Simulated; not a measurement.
**Ba_Sn in BaSnF6 (R-3), charge −1**

Wanted: the geometry of Ba_Sn at charge −1 in BaSnF6 (R-3), and the states that it brings. We take a cell of 64 host atoms with 1 Sn taken out and 1 Ba put in.

Main program and level: unnamed code; plane-wave PAW DFT, PBEsol and LDA; relaxation and single points of a defect supercell at fixed charge in a uniform background.

### 1. Set-up

The cell holds 64 atoms: 9 Ba, 7 Sn and 48 F. Cell: a = 9.874 Å, b = 9.874 Å, c = 9.874 Å, α = 97.5°, β = 97.5°, γ = 97.5°. It derives from BaSnF6 (space group R-3). Nearest the centre at fractional (0.750, 0.750, 0.750): Ba58 at 0.00 Å, F61 at 1.98 Å, F63 at 1.98 Å, F62 at 1.98 Å, F59 at 1.98 Å, F60 at 1.98 Å, F64 at 1.98 Å, F52 at 3.65 Å. The cell carries charge −1.

Structure file:

```xyz
64
Lattice="7.4210 4.2845 4.9054 -7.4210 4.2845 4.9054 0.0000 -8.5691 4.9054" Properties=species:S:1:pos:R:3 pbc="T T T"
Ba    0.0000    0.0000    0.0000
Sn    0.0000    0.0000    3.6791
F     0.3280   -1.5173    2.4463
F     1.1500    1.0427    2.4463
F     1.4780   -0.4746    4.9118
F    -1.1500   -1.0427    4.9118
F    -0.3280    1.5173    4.9118
F    -1.4780    0.4746    2.4463
Ba    0.0000   -4.2845    2.4527
Sn    0.0000   -4.2845    6.1318
F     0.3280   -5.8018    4.8990
F     1.1500   -3.2418    4.8990
F     1.4780   -4.7591    7.3646
F    -1.1500   -5.3272    7.3646
F    -0.3280   -2.7673    7.3646
F    -1.4780   -3.8100    4.8990
Ba   -3.7105    2.1423    2.4527
Sn   -3.7105    2.1423    6.1318
F    -3.3825    0.6250    4.8990
F    -2.5605    3.1850    4.8990
F    -2.2325    1.6677    7.3646
F    -4.8605    1.0996    7.3646
F    -4.0385    3.6596    7.3646
F    -5.1885    2.6168    4.8990
Ba   -3.7105   -2.1423    4.9054
Sn   -3.7105   -2.1423    8.5845
F    -3.3825   -3.6596    7.3518
F    -2.5605   -1.0996    7.3518
F    -2.2325   -2.6168    9.8173
F    -4.8605   -3.1850    9.8173
F    -4.0385   -0.6250    9.8173
F    -5.1885   -1.6677    7.3518
Ba    3.7105    2.1423    2.4527
Sn    3.7105    2.1423    6.1318
F     4.0385    0.6250    4.8990
F     4.8605    3.1850    4.8990
F     5.1885    1.6677    7.3646
F     2.5605    1.0996    7.3646
F     3.3825    3.6596    7.3646
F     2.2325    2.6168    4.8990
Ba    3.7105   -2.1423    4.9054
Sn    3.7105   -2.1423    8.5845
F     4.0385   -3.6596    7.3518
F     4.8605   -1.0996    7.3518
F     5.1885   -2.6168    9.8173
F     2.5605   -3.1850    9.8173
F     3.3825   -0.6250    9.8173
F     2.2325   -1.6677    7.3518
Ba    0.0000    4.2845    4.9054
Sn    0.0000    4.2845    8.5845
F     0.3280    2.7673    7.3518
F     1.1500    5.3272    7.3518
F     1.4780    3.8100    9.8173
F    -1.1500    3.2418    9.8173
F    -0.3280    5.8018    9.8173
F    -1.4780    4.7591    7.3518
Ba    0.0000    0.0000    7.3582
Ba    0.0000    0.0000   11.0372
F     0.3280   -1.5173    9.8045
F     1.1500    1.0427    9.8045
F     1.4780   -0.4746   12.2700
F    -1.1500   -1.0427   12.2700
F    -0.3280    1.5173   12.2700
F    -1.4780    0.4746    9.8045
```

The host's dielectric constants go in as inputs: (2.44, 2.44, 2.55) for the electrons alone, (10.54, 10.54, 10.08) with the ions, from a response run on this crystal (DFPT, PBEsol) at that run's own cell.

The cell's shortest repeat is 9.9 Å.

Spin is on, and the cell's moment is fixed at 1 μB.

### 2. Relaxation, PBEsol

Random displacements of about 0.05 Å break the site symmetry at the start, so that the relaxation can reach a distorted minimum if there is one. Forces are taken at one point at (¼, ¼, ¼). The cell holds 1 electron more than the neutral one, with a uniform background that keeps it neutral on the whole. The electron count is odd, so at least one spin is unpaired; this run locks the moment at 1 μB.

qm1_M1.relax/input.yaml reads:

```yaml
crystal:
  lattice:
    - [3.71051528, 2.14226698, 2.45272063]
    - [-3.71051528, 2.14226698, 2.45272063]
    - [0.0, -4.28453401, 2.45272058]
  atoms:
    - { symbol: Ba, position: [0.0, 0.0, 0.0] }
    - { symbol: Sn, position: [0.5, 0.5, 0.5] }
    - { symbol: F, position: [0.25862019, 0.17021854, 0.56854978] }
    - { symbol: F, position: [0.56854978, 0.25862019, 0.17021854] }
    - { symbol: F, position: [0.82978146, 0.43145022, 0.74137981] }
    - { symbol: F, position: [0.43145022, 0.74137981, 0.82978146] }
    - { symbol: F, position: [0.74137981, 0.82978146, 0.43145022] }
    - { symbol: F, position: [0.17021854, 0.56854978, 0.25862019] }
  supercell: [2, 2, 2]
  defects: [{ substitution: { at: 57, symbol: Ba } }]
total_charge: -1
basis:
  ecutwfc: 420
  xc_grid: 2
hamiltonian:
  xc: pbesol
kpoints:
  mp_grid: { grid: [1, 1, 1], shift: [0.25, 0.25, 0.25] }
magnetization:
  spin_polarized: true
  initial_magnetization: 1
  spin_locking: { lock_magnetization: hard }
scf:
  occupations: { method: fixed }
  max_iter: 100
output:
  forces: true
  charged_corrections:
    epsilon: [2.44, 2.44, 2.55]
    static_epsilon: [10.54, 10.54, 10.08]
relax:
  f_tol: 0.02
  max_steps: 80
  random_displacement: { amplitude: 0.05, seed: 6410 }
checkpoint:
  write: "../qm1_M1.relax.run"
  compress: false
  write_wavefunctions: true
  write_every: 100000
```

Command:

```sh
dft run input.yaml --threads 4 --pin off --max-ram 7536MiB --backend cpu --events-out ev --progress --plain --runs-dir out
```

Numbers of over 12 decimals in the logs are rounded to 6 here.

Log:

```text
[... repeated set-up lines and file paths are left out, and long positions are rounded to six places ...]
Engine: dft, aarch64-unknown-linux-gnu
Pseudopotentials: kind: paw
Pseudopotential: Ba, paw, valence charge 10, recommended cutoff 420 eV (normal), Ba.paw
Pseudopotential: Sn, paw, valence charge 14, recommended cutoff 420 eV (normal), Sn.paw
Pseudopotential: F, paw, valence charge 7, recommended cutoff 420 eV (normal), F.paw
Functional definition: PBEsol
  exchange = pbesol_x
  correlation = pbesol_c
Crystal: 64 atoms, lattice volume = 935.830 Å³
Basis set: ecut = 420 eV, 18341 PW (Γ), exchange–correlation on 144×144×144 points (8 copies of the dense FFT grid, shifted against one another)
Bands: 327, of which v1, the nominal top of the filled ones, is band 263 counted from 1 (262 counted from 0)
Symmetry: 1 space group operations
k-points: 1
Non-local potential: Ba, projectors of the file, l = 0: 3, l = 1: 2, l = 2: 2, l = 3: 2
Non-local potential: Sn, projectors of the file, l = 0: 2, l = 1: 2, l = 2: 2, l = 3: 2
Non-local potential: F, projectors of the file, l = 0: 2, l = 1: 2, l = 2: 1
PAW form: soft (Blöchl's): semilocal exchange-correlation on the pseudo side does not see the compensation charge
PAW frozen core: Ba, regenerated for the run's functional, and the local potential with it (the file was generated under x = pbe(κ = 0.804, μ = 0.219515), c = pbe(β = 0.066725))
PAW frozen core: Sn, regenerated for the run's functional, and the local potential with it (the file was generated under x = pbe(κ = 0.804, μ = 0.219515), c = pbe(β = 0.066725))
PAW frozen core: F, regenerated for the run's functional, and the local potential with it (the file was generated under x = pbe(κ = 0.804, μ = 0.219515), c = pbe(β = 0.066725))
PAW one-centre angular grid: Ba, 194 points (default); XC on 64 Gauss nodes
PAW one-centre angular grid: Sn, 590 points (default); XC on 64 Gauss nodes
PAW one-centre angular grid: F, 110 points (default); XC on 64 Gauss nodes
Initial density: superposition of atomic densities (chi_scale 0.1, normalization cell, long waves kept (reshape's long-wave potential 0.09 eV rms))
Starting moments: Σ|m| = 1 μB on 64 of 64 sites
Initial wavefunctions: pseudopotential atomic-orbital guess
Functional: x = pbesol(κ = 0.804, μ = 0.123457), c = pbesol(β = 0.046)
SCF iter   1: F=—  HF=-132922.729914 eV  |F-HF|=—  |Δ(HF+E_count)|=         —  Δρ=5.91e-2 (↑5.71e-2 ↓5.91e-2)  dr2=1.36e2  dr2_m=2.38e-1  M=1.000 μB ∫|m|=1.073 μB  β_m=0.30  ethr=3.10e-3  ⟨swp⟩=6.0  Hψ=2234  notcnv=0  defer=124
preconditioner: auto → Resta (q_TF=auto, 2.478 Å⁻¹)  ε∞=3.8  [insulator: Δε(μ)=0.089 eV  Ē_g=16.326 eV  n_scr=224 (ndim 8)  ℏωp=27.3 eV  f_vac=0.000  ε∞_Penn≈3.8]
spin=Collinear: Resta preconditioning applied to the charge; magnetization (m = ρ↑ − ρ↓) channel mixes plain (no charge-response kernel on spin).
SCF iter   2: F=—  HF=-132894.300594 eV  |F-HF|=—  |Δ(HF+E_count)|=    2.84e1  Δρ=2.65e-2 (↑2.56e-2 ↓2.65e-2)  dr2=3.44e1  dr2_m=2.96e-1  M=1.000 μB ∫|m|=1.111 μB  β_m=0.40  ethr=3.10e-3  ⟨swp⟩=4.0  Hψ=1201  notcnv=0  defer=124
SCF iter   3: F=—  HF=-132884.129191 eV  |F-HF|=—  |Δ(HF+E_count)|=    1.02e1  Δρ=1.19e-2 (↑1.19e-2 ↓1.15e-2)  dr2=9.57e0  dr2_m=5.51e-2  M=1.000 μB ∫|m|=1.085 μB  β_m=0.54  ethr=3.10e-3  ⟨swp⟩=3.5  Hψ=1444  notcnv=0  defer=124
SCF iter   4: F=—  HF=-132880.432601 eV  |F-HF|=—  |Δ(HF+E_count)|=    3.70e0  Δρ=6.89e-3 (↑5.38e-3 ↓6.89e-3)  dr2=1.64e0  dr2_m=2.66e-2  M=1.000 μB ∫|m|=1.080 μB  β_m=0.53  ethr=1.82e-3  ⟨swp⟩=3.0  Hψ=1103  notcnv=0  defer=124
SCF iter   5: F=—  HF=-132879.984521 eV  |F-HF|=—  |Δ(HF+E_count)|=   4.48e-1  Δρ=3.84e-3 (↑2.65e-3 ↓3.84e-3)  dr2=3.31e-1  dr2_m=1.28e-2  M=1.000 μB ∫|m|=1.083 μB  β_m=0.62  ethr=3.12e-4  ⟨swp⟩=3.0  Hψ=1137  notcnv=0  defer=124
SCF iter   6: F=—  HF=-132879.984362 eV  |F-HF|=—  |Δ(HF+E_count)|=   1.58e-4  Δρ=3.43e-3 (↑1.76e-3 ↓3.43e-3)  dr2=1.84e-1  dr2_m=1.05e-2  M=1.000 μB ∫|m|=1.080 μB  β_m=0.57  ethr=6.31e-5  ⟨swp⟩=3.0  Hψ=1057  notcnv=0  defer=125
SCF iter   7: F=—  HF=-132879.966635 eV  |F-HF|=—  |Δ(HF+E_count)|=   1.77e-2  Δρ=6.05e-4 (↑4.18e-4 ↓6.05e-4)  dr2=8.58e-3  dr2_m=2.60e-4  M=1.000 μB ∫|m|=1.079 μB  β_m=0.62  ethr=3.51e-5  ⟨swp⟩=3.0  Hψ=1014  notcnv=0  defer=125
SCF iter   8: F=—  HF=-132879.969765 eV  |F-HF|=—  |Δ(HF+E_count)|=   3.13e-3  Δρ=4.61e-4 (↑2.49e-4 ↓4.61e-4)  dr2=3.22e-3  dr2_m=1.97e-4  M=1.000 μB ∫|m|=1.078 μB  β_m=0.60  ethr=1.63e-6  ⟨swp⟩=2.5  Hψ=1216  notcnv=0  defer=125
SCF iter   9: F=—  HF=-132879.970265 eV  |F-HF|=—  |Δ(HF+E_count)|=   4.99e-4  Δρ=1.68e-4 (↑1.08e-4 ↓1.68e-4)  dr2=4.62e-4  dr2_m=2.06e-5  M=1.000 μB ∫|m|=1.077 μB  β_m=0.61  ethr=6.13e-7  ⟨swp⟩=2.0  Hψ=1051  notcnv=0  defer=125
SCF iter  10: F=—  HF=-132879.970446 eV  |F-HF|=—  |Δ(HF+E_count)|=   1.81e-4  Δρ=4.98e-5 (↑4.89e-5 ↓4.98e-5)  dr2=6.31e-5  dr2_m=1.88e-7  M=1.000 μB ∫|m|=1.077 μB  β_m=0.61  ethr=8.79e-8  ⟨swp⟩=2.0  Hψ=1050  notcnv=0  defer=125
SCF iter  11: F=—  HF=-132879.970478 eV  |F-HF|=—  |Δ(HF+E_count)|=   3.21e-5  Δρ=1.75e-5 (↑1.56e-5 ↓1.75e-5)  dr2=8.72e-6  dr2_m=1.44e-7  M=1.000 μB ∫|m|=1.077 μB  β_m=0.72  ethr=1.90e-9  ⟨swp⟩=3.0  Hψ=2232  notcnv=0
SCF iter  12: F=-132879.970486 eV  HF=-132879.970486 eV  |F-HF|=6.40e-8  |Δ(HF+E_count)|=   8.39e-6  Δρ=8.12e-6 (↑6.95e-6 ↓8.12e-6)  dr2=1.54e-6  dr2_m=3.11e-8  M=1.000 μB ∫|m|=1.077 μB  ethr=1.66e-9  ⟨swp⟩=3.0  Hψ=1648  notcnv=0
SCF 1 converged in 12 iterations: F = -132879.970486 eV  dr2 = 1.54e-6
  greatest PAW one-centre occupation: 0.998 electrons in one spin orbital (limit 2), on the Sn atom at site 25 (counted from 0), in its partial waves of l = 2
relax step   1: F+E_penalty+E_count = -132879.97048610 eV  Δ(F+E_penalty+E_count) = +0.000e0 eV  max|allowed force component| = 6.477e0 eV/Å  Δτ_max = 0.0000 Å  (12 SCF iters, dr2 threshold 1.00e-5 eV, accepted)
[... the SCF cycles and remarks between the steps are left out from here to the last step ...]
relax step   2: F+E_penalty+E_count = -132886.55798763 eV  Δ(F+E_penalty+E_count) = -6.588e0 eV  max|allowed force component| = 2.628e0 eV/Å  Δτ_max = 0.1960 Å  (9 SCF iters, dr2 threshold 1.00e-4 eV, accepted)
relax step   3: F+E_penalty+E_count = -132888.57921124 eV  Δ(F+E_penalty+E_count) = -2.021e0 eV  max|allowed force component| = 6.685e-1 eV/Å  Δτ_max = 0.1908 Å  (10 SCF iters, dr2 threshold 1.00e-4 eV, accepted)
relax step   4: F+E_penalty+E_count = -132888.94455092 eV  Δ(F+E_penalty+E_count) = -3.653e-1 eV  max|allowed force component| = 1.161e-1 eV/Å  Δτ_max = 0.1716 Å  (13 SCF iters, dr2 threshold 2.89e-5 eV, accepted)
relax step   5: F+E_penalty+E_count = -132888.95011977 eV  Δ(F+E_penalty+E_count) = -5.569e-3 eV  max|allowed force component| = 9.580e-2 eV/Å  Δτ_max = 0.0240 Å  (10 SCF iters, dr2 threshold 8.43e-7 eV, accepted)
relax step   6: F+E_penalty+E_count = -132888.95356721 eV  Δ(F+E_penalty+E_count) = -3.447e-3 eV  max|allowed force component| = 8.333e-3 eV/Å  Δτ_max = 0.0157 Å  (11 SCF iters, dr2 threshold 5.74e-7 eV, accepted)
iter 1 solved again at ethr=6.09e-12 eV; its pass at ethr=3.10e-3 eV (dr2=3.20e-8 eV) is discarded
SCF iter   1: F=—  HF=-132888.953567 eV  |F-HF|=—  |Δ(HF+E_count)|=         —  Δρ=1.67e-6 (↑4.75e-7 ↓1.67e-6)  dr2=3.22e-8  dr2_m=4.83e-9  M=1.000 μB ∫|m|=1.088 μB  β_m=0.30  ethr=6.09e-12  ⟨swp⟩=2.0  Hψ=1608  notcnv=0  defer=114
iter 2 did not close the SCF: its close was put off for a magnetic moment that had not settled (scf_convergence_deferred on its scf_iter line)
SCF iter   2: F=-132888.953567 eV  HF=-132888.953567 eV  |F-HF|=3.79e-8  |Δ(HF+E_count)|=   2.68e-9  Δρ=2.19e-6 (↑3.77e-7 ↓2.19e-6)  dr2=4.88e-8  dr2_m=8.38e-9  M=1.000 μB ∫|m|=1.088 μB  β_m=0.22  ethr=6.09e-12  ⟨swp⟩=3.0  Hψ=1261  notcnv=0
SCF iter   3: F=-132888.953567 eV  HF=-132888.953567 eV  |F-HF|=2.50e-9  |Δ(HF+E_count)|=   2.74e-9  Δρ=2.79e-7 (↑2.45e-7 ↓2.79e-7)  dr2=2.25e-9  dr2_m=4.91e-11  M=1.000 μB ∫|m|=1.088 μB  ethr=6.09e-12  ⟨swp⟩=1.0  Hψ=1621  notcnv=0
SCF 7 converged in 3 iterations: F = -132888.953567 eV  dr2 = 2.25e-9
relax step   7: F+E_penalty+E_count = -132888.95356724 eV  Δ(F+E_penalty+E_count) = -2.314e-8 eV  max|allowed force component| = 8.339e-3 eV/Å  Δτ_max = 0.0000 Å  (3 SCF iters, accepted)
NSCF: frozen V_eff on 1 k-points
the band table was solved once a step of the walk had ended and its energy, with any forces and stress, was formed, with the checks that follow a solve (2958 applications of the Hamiltonian). They found nothing against the state; [...]
SCF converged after 3 iterations
Magnetization: 1.0000 μB (263.0000 up, 262.0000 down)
Absolute magnetization: 1.0872 μB (∫|ρ↑−ρ↓|, with the PAW one-centre terms)
Spin contamination: 0.0011 ħ² per cell (⟨S²⟩ above its minimum at these occupations)
Per-site moments (μB) at R_I (Å): [(-0.000803796, 1.102172), (2.8460572942022058e-5, 0.816456), (6.695141170694294e-5, 0.816456), [... 61 left out ...]
Free energy (F): -132888.953567 eV
Harris-Foulkes:  -132888.953567 eV  (|F-HF|=2.50e-9)
Internal energy: -132888.953567 eV  (E = F + TS)
E sigma→0 (E₀):  -132888.953567 eV
Fermi energy:    4.169538 (↑ 4.084609, ↓ 4.169538) eV
--- Per-component energies (eV) ---
  E_band       = -2633.683895
  E_kinetic    = 12750.326781
  E_local      = -39226.438810  (includes V_loc(G=0)·N_el)
  E_nonlocal   = 3878.182487
  E_hartree    = 16416.721810
  E_xc         = -7916.194299
  E_vxc        = -6754.181723  (∫ρ·V_xc dr)
  E_paw        = -84105.875959  (= ΣΔE_a)
  E_vpaw       = -6115.113106  (= ΣTr[D̂ρ^β])
  E_aug_tail   = 0.097221  (compensation charges beyond the density's cutoff)
  E_ewald      = -34691.166821
  E_core_change = 5.394023  (= ΣΔE_core)
  E_smearing   = -0.000000  (= −TS)
  E_closure    = 0.000000  (closes the sum)
  E_deformation_potential = -14.672977  (in the stress; not in F)
  Σ components = -132888.953567   (vs F -132888.953567, Δ=0.00e0)
--- Forces (eV/Å), atoms counted from 1 ---
  atom   1  Ba     0.00021962    -0.00016297     0.00541132
  atom   2  Sn    -0.00077537     0.00118663     0.00088225
  [... 29 atoms left out ...]
  atom  32  F     -0.00746087    -0.00043122    -0.00355466
  [... 10 atoms left out ...]
  atom  43  F      0.00440852    -0.00501019    -0.00373550
  [... 8 atoms left out ...]
  atom  52  F      0.00267811     0.00640400    -0.00310324
  [... 5 atoms left out ...]
  atom  58  Ba     0.00062810     0.00057839    -0.00108784
  atom  59  F     -0.00004576    -0.00142165    -0.00322146
  atom  60  F      0.00060351    -0.00010095    -0.00280251
  atom  61  F      0.00121303    -0.00112722     0.00406583
  atom  62  F     -0.00173166    -0.00081817     0.00324473
  atom  63  F     -0.00020045     0.00146546     0.00385763
  atom  64  F     -0.00202034     0.00109746    -0.00402094
  max |Σ_I F_I| component: 8.26e-7 eV/Å
--- Charged-cell corrections in eV (Makov–Payne, q = -1.000 e, ε = [10.540, 10.540, 10.080]) ---
  F (periodic)     = -132888.953567  (uncorrected; the corrections below are reported, never added to it)
  E_corr1          = +0.201651  (monopole, q²α_M/2ε̄L, of the cell on which ε is isotropic)
  F Makov-Payne    = -132888.751916  (F + E_corr1; no measured alignment; for a localised charge, not one spread in a band: unchecked)
  no potential alignment in this run, which stands beside a crystal: run the host's input off dft write-host-input, and read the two finished runs by dft place-levels (neither reads a slab, a wire or a sheet, whose cell leaves a vacuum)
--- Band table (eV) ---
  k-point 0 ↑: bands = ["-19.6015", "-19.5852", "-19.5850", "-19.5588", [... 319 left out ...] "14.9236", "14.9239", "15.0554", "15.1840"]
  k-point 0 ↓: bands = ["-19.5999", "-19.5841", "-19.5839", "-19.5578", [... 319 left out ...] "14.9276", "14.9279", "15.0567", "15.1881"]
--- Relaxed structure (7 steps of the walk, 7 accepted, 0 SCFs on fresh bases) ---
  F+E_penalty+E_count = -132888.95356724 eV   max|allowed force component| = 8.339e-3 eV/Å
  atoms:
    - { symbol: Ba, position: [0.001779, 0.001999, 0.001910] }
    - { symbol: Sn, position: [0.250201, 0.250464, 0.250479] }
    [... 29 atoms left out ...]
    - { symbol: F, position: [0.079513, 0.785545, 0.637539] }
    [... 10 atoms left out ...]
    - { symbol: F, position: [0.637342, 0.079672, 0.785617] }
    [... 8 atoms left out ...]
    - { symbol: F, position: [0.785235, 0.637621, 0.079527] }
    [... 5 atoms left out ...]
    - { symbol: Ba, position: [0.750063, 0.750397, 0.750720] }
    - { symbol: F, position: [0.600595, 0.542630, 0.767729] }
    - { symbol: F, position: [0.767607, 0.601071, 0.542894] }
    - { symbol: F, position: [0.957913, 0.733113, 0.899968] }
    - { symbol: F, position: [0.732979, 0.900147, 0.958280] }
    - { symbol: F, position: [0.899700, 0.957967, 0.733080] }
    - { symbol: F, position: [0.542608, 0.767788, 0.600922] }
```

Elapsed: 4 min, on 4 threads of Arm Neoverse V2, shared host; peak memory 3.4 GiB.

Step by step:

| step | energy less that of the first step (eV) | largest force component (eV/Å) |
| --- | --- | --- |
| 1 | 0.0000 | 6.4766 |
| 2 | -6.5875 | 2.6276 |
| 3 | -8.6087 | 0.6685 |
| 4 | -8.9741 | 0.1161 |
| 5 | -8.9796 | 0.0958 |
| 6 | -8.9831 | 0.0083 |
| 7 | -8.9831 | 0.0083 |

The atoms that moved most (Å, from the sites as typed, ahead of the random displacement, the mean shift of all atoms taken out):

| atom | dx | dy | dz | length |
| --- | --- | --- | --- | --- |
| F59 | 0.104 | -0.162 | -0.436 | 0.477 |
| F62 | -0.089 | -0.171 | 0.436 | 0.477 |
| F61 | 0.192 | 0.009 | 0.434 | 0.475 |
| F64 | -0.191 | -0.009 | -0.434 | 0.475 |
| F60 | 0.088 | 0.170 | -0.433 | 0.474 |
| F63 | -0.103 | 0.161 | 0.433 | 0.473 |
| F36 | -0.023 | 0.134 | 0.151 | 0.203 |
| F15 | -0.127 | 0.046 | -0.151 | 0.202 |

The largest force component ends at 0.0083 eV/Å, within the tolerance of 0.02 eV/Å. The energy fell by 8.98 eV, counted from the randomly displaced start.

Neighbours of Ba58 at the end:

| atom | distance (Å) |
| --- | --- |
| F59 | 2.405 |
| F62 | 2.405 |
| F61 | 2.405 |
| F64 | 2.405 |
| F63 | 2.406 |
| F60 | 2.406 |
| F29 | 3.556 |
| F52 | 3.556 |
| F47 | 3.560 |
| F43 | 3.560 |
| F54 | 3.564 |
| F32 | 3.564 |

[end of part 1 of 2]

[Logs are printed without paths, hosts, clocks, repeated set-up lines and the standing remarks that a program may print on its own settings, such as how far it seeks lower states.]

[Hosts, paths, dates, database ids (printed as entryN), source tags and the programs' standing remarks are cut or masked in the printed files.]

[A defect's name tells the site on which it was built; relaxed atoms can leave that site.]

[For some hosts the program warned that the k-mesh of the response run may be too coarse for force constants and the static dielectric constant; such warnings are not shown here.]
